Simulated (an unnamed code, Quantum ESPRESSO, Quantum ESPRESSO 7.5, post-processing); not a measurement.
# Charging Re(0001), 4 layers

Wanted: the capacitance of Re(0001), 4 layers by the effective screening medium.

Program: Quantum ESPRESSO 7.5. Level of theory: plane-wave DFT, PBE, GBRV ultrasoft pseudopotentials (geometry by the unnamed code with PAW datasets; geometry under PBE). Results are calculated unless marked as measured.

Experimental background.

For Re (clean (0001) face), “Anisotropic work function of elemental crystals” (2019, arxiv:1902.07811) quotes earlier work: work function (clean (0001) face) 5.15 eV.

This is a report of a sequence of runs, with most program output left out.

### 1. The starting structure

The cell holds 4 atoms: 4 Re. Its edges and angles: a = 2.760 Å, b = 2.760 Å, c = 21.686 Å, α = 90.0°, β = 90.0°, γ = 60.0°. It derives from Re. Vacuum lies along c.

### 2. Geometry from the unnamed code

A relaxation in the unnamed code fixes the structure of this slab for the runs on it.

input.yaml

```yaml
crystal:
  lattice:
    - [2.76, 0.0, 0.0]
    - [1.38, 2.3902301144, 0.0]
    - [0.0, 0.0, 21.6861]
  atoms:
    - { symbol: Re, position: [0.6666666667, 0.6666666667, 0.345843651] }
    - { symbol: Re, position: [0.0, 0.0, 0.4486145503] }
    - { symbol: Re, position: [0.6666666667, 0.6666666667, 0.5513854497] }
    - { symbol: Re, position: [0.0, 0.0, 0.654156349] }
kpoints:
  mp_grid: { grid: [12, 12, 1] }
hamiltonian:
  xc: pbe
scf:
  occupations: { method: fermi_dirac, width: 0.1 }
  convergence: { dr2_threshold: 1.0e-08 }
efield:
  axis: 3
  dipole_correction: true
  ramp_position: 0.97
  ramp_width: 0.04
relax:
  f_tol: 0.01
  constraints: [{ sites: [0, 1] }]
output:
  write_potential: true
  write_density: true
  volumetric_format: npy
```

The run is started by

```
dft run input.yaml --threads 4 --pin off --max-ram 8192MiB --backend cpu --events-out ev --progress --plain --runs-dir out
```

The job ended after 9.7 s (4 threads of Arm Neoverse V2, shared host; peak memory 0.43 GiB; 37 s of CPU time).

Relaxation path:

```
step  energy less that of the first step (eV)  largest force component (eV/Å)
   1                                   0.0000                          1.5464
   2                                   0.1034                          2.7382
   3                                  -0.0852                          0.1071
   4                                  -0.0867                          0.0167
   5                                  -0.0867                          0.0006
```

Relaxation step 2 was tried and not accepted.

The atoms that moved most (Å):

```
atom     dx     dy      dz  length
 Re3  0.000  0.000   0.091   0.091
 Re4  0.000  0.000  -0.024   0.024
```

Final coordinates:

```xyz
4
Lattice="2.7600 0.0000 0.0000 1.3800 2.3902 0.0000 0.0000 0.0000 21.6861" Properties=species:S:1:pos:R:3
Re    2.7600    1.5935    7.5000
Re    0.0000    0.0000    9.7287
Re    2.7600    1.5935   12.0485
Re    0.0000    0.0000   14.1622
```

The relaxation lowers the energy by 22 meV an atom. Held were the atoms numbered 1 and 2; the forces quoted are those on the free ones.

Numbers from this step:

* free energy: -43470.1467 eV
* energy at zero smearing: -43470.0947 eV
* smearing term TS: 0.1041 eV
* Fermi energy: 6.971 eV
* symmetry operations: 6
* work function of the upper face: 4.975 eV
* work function of the lower face: 5.127 eV
* dipole along the normal: 0.005554 e·Å

### 3. Self-consistent run: charge -0.0198 e

ESM with bc3 puts vacuum below and a metal electrode at the cell's upper end, z = c/2, which holds the counter charge and sets the zero of potential. tot_charge counts missing electrons, so a negative value adds electrons. The energies and forces that the log prints for charged cells are not used here.

Level of this step: plane-wave DFT, PBE, GBRV ultrasoft pseudopotentials (Quantum ESPRESSO 7.5).

q0.in

```
&control
  prefix = 'q0'
  outdir = './out'
  pseudo_dir = './pseudo'
  calculation = 'scf'
  tprnfor = .true.
/
&system
  ibrav = 0
  nat = 4
  ntyp = 1
  ecutwfc = 40
  ecutrho = 200
  occupations = 'smearing'
  smearing = 'mv'
  degauss = 0.02
  assume_isolated = 'esm'
  esm_bc = 'bc3'
  tot_charge = -0.0198
/
&electrons
  conv_thr = 1e-08
  mixing_beta = 0.4
  electron_maxstep = 120
  mixing_mode = 'local-TF'
/
ATOMIC_SPECIES
  Re  186.2070  re_pbe_v1.2.uspp.F.UPF
CELL_PARAMETERS angstrom
  2.75999999997399 0.00000000000000 0.00000000000000
  1.37999999998699 2.39023011442253 0.00000000000000
  0.00000000000000 0.00000000000000 21.68610000000000
ATOMIC_POSITIONS crystal
  Re  0.666666666667 0.666666666667 -0.130549477470
  Re  0.000000000000 0.000000000000 -0.027778578170
  Re  0.666666666667 0.666666666667 0.079191880229
  Re  -0.000000000000 -0.000000000000 0.176661964270
K_POINTS automatic
  12 12 1 0 0 0
```

The run is started by

```
OMP_NUM_THREADS=1 mpirun -n 4 pw.x -nk 4 -in q0.in > q0.out
```

Numbers from this step:

| Property | Result |
| --- | --- |
| Fermi energy | -2.269 eV |
| vacuum line at the lower end of the cell, over the Fermi level | 5.159 eV |
| slope of the potential above | -0.5428 eV/Å |
| vacuum line at the upper end of the cell, over the Fermi level | 2.270 eV |

The potential energy, planar mean oscillates, so the rows of the table below give means over windows of 2.26 Å about each position, cut where the curve ends. Its maxima inside the range that stand out by 2 % of the span (Å: eV): -1.7: -1.99, 0.6: -1.32, 2.8: -3.28, 6.2: 4.52. Its minima: -2.7: -14.3, -0.8: -14.6, 1.8: -14.5, 3.7: -14.3.

Electrostatic potential energy of an electron; zero at the Fermi level. The potential energy, planar mean by z; means over each step:

```
z (Å)  potential energy, planar mean (eV)
-9.71                                5.16
-7.45                                5.16
-5.19                                4.54
-2.93                               -9.09
-0.67                               -9.57
 1.59                               -9.55
 3.85                               -9.32
 6.11                                3.97
 8.37                                3.61
10.63                                2.67
```

The run needed 24 iterations to bring the estimated error under 1e-08 Ry.

Inside the slab this potential holds the local part of the pseudopotentials, which can be repulsive at the nuclei; only its value in the vacuum has a meaning of its own.

Gauss's law asks for a slope of 180.95 q/A = -0.543 eV/Å in the gap; the run gives -0.543.

### 4. SCF with pw.x: charge -0.0099 e

The charge is stepped; where the run before has converged, its density is the start.

q1.in is the input of step 3 with these lines changed:

```diff
@@ -1,3 +1,3 @@
 &control
-  prefix = 'q0'
+  prefix = 'q1'
   outdir = './out'
@@ -18,3 +18,3 @@
   esm_bc = 'bc3'
-  tot_charge = -0.0198
+  tot_charge = -0.0099
 /
@@ -25,2 +25,3 @@
   mixing_mode = 'local-TF'
+  startingpot = 'file'
 /
```

The run is started by

```
cp -r out/q0.save out/q1.save
OMP_NUM_THREADS=1 mpirun -n 4 pw.x -nk 4 -in q1.in > q1.out
```

This step gave:

| Item | Value |
| --- | --- |
| Fermi energy | -3.622 eV |
| vacuum line at the lower end of the cell, over the Fermi level | 5.160 eV |
| slope of the potential above | -0.2714 eV/Å |
| vacuum line at the upper end of the cell, over the Fermi level | 3.622 eV |

The electrode's potential over the Fermi level goes from 2.270 to 3.622 eV, the far face's from 5.159 to 5.160 eV.

### 5. SCF with pw.x

q2.in is the input of step 4 with these lines changed:

```diff
@@ -1,3 +1,3 @@
 &control
-  prefix = 'q1'
+  prefix = 'q2'
   outdir = './out'
@@ -18,3 +18,3 @@
   esm_bc = 'bc3'
-  tot_charge = -0.0099
+  tot_charge = 0.0
 /
```

The run is started by

```
cp -r out/q1.save out/q2.save
OMP_NUM_THREADS=1 mpirun -n 4 pw.x -nk 4 -in q2.in > q2.out
```

This step gave:

```
Fermi energy                                                   : -4.997 eV
vacuum line at the lower end of the cell, over the Fermi level : 5.157 eV
slope of the potential above                                   : 4.89e-5 eV/Å
vacuum line at the upper end of the cell, over the Fermi level : 4.997 eV
```

The run needed 24 iterations to bring the estimated error under 1e-08 Ry.

The electrode's potential over the Fermi level goes from 3.622 to 4.997 eV, the far face's from 5.160 to 5.157 eV.

### 6. SCF with pw.x: charge 0.0099 e

q3.in is the input of step 5 with these lines changed:

```diff
@@ -1,3 +1,3 @@
 &control
-  prefix = 'q2'
+  prefix = 'q3'
   outdir = './out'
@@ -18,3 +18,3 @@
   esm_bc = 'bc3'
-  tot_charge = 0.0
+  tot_charge = 0.0099
 /
```

The run is started by

```
cp -r out/q2.save out/q3.save
OMP_NUM_THREADS=1 mpirun -n 4 pw.x -nk 4 -in q3.in > q3.out
```

This step gave:

```
Fermi energy                                                   : -6.390 eV
vacuum line at the lower end of the cell, over the Fermi level : 5.165 eV
slope of the potential above                                   : 0.2715 eV/Å
vacuum line at the upper end of the cell, over the Fermi level : 6.390 eV
```

The electrode's potential over the Fermi level goes from 4.997 to 6.390 eV, the far face's from 5.157 to 5.165 eV.

### 7. Ground state: charge 0.0198 e

q4.in is the input of step 6 with these lines changed:

```diff
@@ -1,3 +1,3 @@
 &control
-  prefix = 'q3'
+  prefix = 'q4'
   outdir = './out'
@@ -18,3 +18,3 @@
   esm_bc = 'bc3'
-  tot_charge = 0.0099
+  tot_charge = 0.0198
 /
```

The run is started by

```
cp -r out/q3.save out/q4.save
OMP_NUM_THREADS=1 mpirun -n 4 pw.x -nk 4 -in q4.in > q4.out
```

Read from the output:

| Quantity | Value |
| --- | --- |
| Fermi energy | -7.794 eV |
| vacuum line at the lower end of the cell, over the Fermi level | 5.162 eV |
| slope of the potential above | 0.5430 eV/Å |
| vacuum line at the upper end of the cell, over the Fermi level | 7.794 eV |

The electrode's potential over the Fermi level goes from 6.390 to 7.794 eV, the far face's from 5.165 to 5.162 eV.

### 8. Self-consistent run: charge 0.0396 e

q5.in is the input of step 7 with these lines changed:

```diff
@@ -1,3 +1,3 @@
 &control
-  prefix = 'q4'
+  prefix = 'q5'
   outdir = './out'
@@ -18,3 +18,3 @@
   esm_bc = 'bc3'
-  tot_charge = 0.0198
+  tot_charge = 0.0396
 /
```

The run is started by

```
cp -r out/q4.save out/q5.save
OMP_NUM_THREADS=1 mpirun -n 4 pw.x -nk 4 -in q5.in > q5.out
```

Hardware: 4 MPI ranks.

Numbers from this step:

| Item | Value |
| --- | --- |
| Fermi energy | -10.64 eV |
| vacuum line at the lower end of the cell, over the Fermi level | 5.160 eV |
| slope of the potential above | 1.086 eV/Å |
| vacuum line at the upper end of the cell, over the Fermi level | 10.64 eV |

The electrode's potential over the Fermi level goes from 7.794 to 10.639 eV, the far face's from 5.162 to 5.160 eV.

Gauss's law asks for a slope of 180.95 q/A = 1.086 eV/Å in the gap; the run gives 1.086.

Each curve counts from the Fermi level of its own run.

The potential energy (potential at -0.0198 e) oscillates, so the rows of the table below give means over windows of 2.26 Å about each position, cut where the curve ends. Its maxima inside the range that stand out by 2 % of the span (Å: eV): -1.7: -1.99, 0.6: -1.32, 2.8: -3.28, 6.2: 4.52. Its minima: -2.7: -14.3, -0.8: -14.6, 1.8: -14.5, 3.7: -14.3.

The runs together. Table of potential energy by z; means over each step:

```
z (Å)  potential at -0.0198 e (eV)  potential at -0.0099 e (eV)  potential at 0 e (eV)  potential at 0.0099 e (eV)  potential at 0.0198 e (eV)  potential at 0.0396 e (eV)
-9.71                         5.16                         5.16                   5.16                        5.16                        5.16                        5.16
-7.45                         5.16                         5.16                   5.15                        5.16                        5.16                        5.16
-5.19                         4.54                         4.54                   4.53                        4.54                        4.54                        4.54
-2.93                        -9.09                        -9.09                  -9.09                       -9.09                       -9.09                       -9.09
-0.67                        -9.57                        -9.57                  -9.58                       -9.57                       -9.57                       -9.57
 1.59                        -9.55                        -9.56                  -9.56                       -9.55                       -9.56                       -9.56
 3.85                        -9.32                        -9.32                  -9.32                       -9.33                       -9.33                       -9.34
 6.11                         3.97                         4.11                   4.26                        4.42                        4.59                        4.94
 8.37                         3.61                         4.29                   4.99                        5.72                        6.45                        7.95
10.63                         2.67                         3.82                   5.00                        6.19                        7.40                        9.85
```

### 9. Potential against charge, and the capacitance

This step gave:

| Quantity | Value |
| --- | --- |
| mean capacitance (straight-line fit) | 1.723 μF/cm² |
| effective gap ε₀/C | 5.140 Å |

The electrode's potential less the Fermi level by charge of the slab:

```
charge of the slab (1e13 e/cm²)  electrode's potential less the Fermi level (eV)
                          -3.00                                             2.27
                          -1.50                                             3.62
                           0.00                                             5.00
                           1.50                                             6.39
                           3.00                                             7.79
                           6.00                                             10.6
```

Differential capacitance against charge of the slab:

```
charge of the slab (1e13 e/cm²)  differential capacitance (μF/cm²)
                          -2.25                               1.78
                          -0.75                               1.75
                           0.75                               1.73
                           2.25                               1.71
                           4.50                               1.69
```

### 10. Ground state: constant Fermi level -3.0 eV

GC-SCF turns the question round: the Fermi level is set (gcscf_mu, against the electrode) and the charge is found.

mu0.in is the input of step 8 with these lines changed:

```diff
@@ -1,3 +1,3 @@
 &control
-  prefix = 'q5'
+  prefix = 'mu0'
   outdir = './out'
@@ -18,10 +18,14 @@
   esm_bc = 'bc3'
-  tot_charge = 0.0396
+  lgcscf = .true.
+  gcscf_mu = -3.0
+  gcscf_conv_thr = 0.001
 /
 &electrons
-  conv_thr = 1e-08
-  mixing_beta = 0.4
-  electron_maxstep = 120
-  mixing_mode = 'local-TF'
-  startingpot = 'file'
+  conv_thr = 1e-09
+  mixing_beta = 0.2
+  electron_maxstep = 160
+  mixing_mode = 'TF'
+  diagonalization = 'rmm-davidson'
+  diago_rmm_conv = .false.
+  diago_full_acc = .true.
 /
```

The run is started by

```
OMP_NUM_THREADS=1 mpirun -n 4 pw.x -nk 4 -in mu0.in > mu0.out
```

Hardware: 4 MPI ranks.

This step gave:

* Fermi energy: -3 eV
* charge found by GC-SCF: -0.01441 e
* vacuum line at the lower end of the cell, over the Fermi level: 5.153 eV
* slope of the potential above: -0.3951 eV/Å
* vacuum line at the upper end of the cell, over the Fermi level: 3.000 eV

The potential energy, planar mean oscillates, so the rows of the table below give means over windows of 2.26 Å about each position, cut where the curve ends. Its maxima inside the range that stand out by 2 % of the span (Å: eV): -1.7: -1.99, 0.6: -1.33, 2.8: -3.29, 6.3: 4.60. Its minima: -2.7: -14.3, -0.8: -14.6, 1.8: -14.5, 3.7: -14.3.

Electrostatic potential energy of an electron; zero at the Fermi level. Potential energy, planar mean against z; means over each step:

```
z (Å)  potential energy, planar mean (eV)
-9.71                                5.15
-7.45                                5.15
-5.19                                4.53
-2.93                               -9.10
-0.67                               -9.58
 1.59                               -9.56
 3.85                               -9.32
 6.11                                4.04
 8.37                                3.97
10.63                                3.29
```

Gauss's law asks for a slope of 180.95 q/A = -0.395 eV/Å in the gap; the run gives -0.395.

### 11. Self-consistent run: constant Fermi level -5.5 eV

mu1.in is the input of step 10 with these lines changed:

```diff
@@ -1,3 +1,3 @@
 &control
-  prefix = 'mu0'
+  prefix = 'mu1'
   outdir = './out'
@@ -19,3 +19,3 @@
   lgcscf = .true.
-  gcscf_mu = -3.0
+  gcscf_mu = -5.5
   gcscf_conv_thr = 0.001
```

The run is started by

```
OMP_NUM_THREADS=1 mpirun -n 4 pw.x -nk 4 -in mu1.in > mu1.out
```

Numbers from this step:

* Fermi energy: -5.500 eV
* charge found by GC-SCF: 0.003618 e
* vacuum line at the lower end of the cell, over the Fermi level: 5.152 eV
* slope of the potential above: 0.09925 eV/Å
* vacuum line at the upper end of the cell, over the Fermi level: 5.500 eV

Gauss's law asks for a slope of 180.95 q/A = 0.099 eV/Å in the gap; the run gives 0.099.

### 12. SCF with pw.x: between two electrodes with a field of 0.002 Ry/bohr

bc2 puts electrodes at both ends of the cell; esm_efield times the cell length sets the bias between them, and the slab stays neutral.

bc2.in

```
&control
  prefix = 'bc2'
  outdir = './out'
  pseudo_dir = './pseudo'
  calculation = 'scf'
  tprnfor = .true.
/
&system
  ibrav = 0
  nat = 4
  ntyp = 1
  ecutwfc = 40
  ecutrho = 200
  occupations = 'smearing'
  smearing = 'mv'
  degauss = 0.02
  assume_isolated = 'esm'
  esm_bc = 'bc2'
  esm_efield = 0.002
/
&electrons
  conv_thr = 1e-07
  mixing_beta = 0.4
  electron_maxstep = 120
  mixing_mode = 'local-TF'
/
ATOMIC_SPECIES
  Re  186.2070  re_pbe_v1.2.uspp.F.UPF
CELL_PARAMETERS angstrom
  2.75999999997399 0.00000000000000 0.00000000000000
  1.37999999998699 2.39023011442253 0.00000000000000
  0.00000000000000 0.00000000000000 21.68610000000000
ATOMIC_POSITIONS crystal
  Re  0.666666666667 0.666666666667 -0.153605720870
  Re  0.000000000000 0.000000000000 -0.050834821570
  Re  0.666666666667 0.666666666667 0.056135636828
  Re  -0.000000000000 -0.000000000000 0.153605720870
K_POINTS automatic
  12 12 1 0 0 0
```

The run is started by

```
OMP_NUM_THREADS=1 mpirun -n 4 pw.x -nk 4 -in bc2.in > bc2.out
```

Numbers from this step:

```
Fermi energy                                                   : -4.523 eV
slope of the potential below                                   : -0.08519 eV/Å
vacuum line at the lower end of the cell, over the Fermi level : 5.639 eV
slope of the potential above                                   : -0.08453 eV/Å
vacuum line at the upper end of the cell, over the Fermi level : 4.523 eV
```

[end of part 1 of 2]

[Logs are printed without paths, hosts, clocks, repeated set-up lines and the standing remarks that a program may print on its own settings, such as how far it seeks lower states.]

[Hosts, paths, dates, database ids (printed as entryN), source tags and the programs' standing remarks are cut or masked in the printed files.]

[Maps of the electrostatic potential energy from the unnamed code leave out the sawtooth potential of an applied field or a dipole correction, so their vacuum need not be flat; planar profiles and work functions include it.]
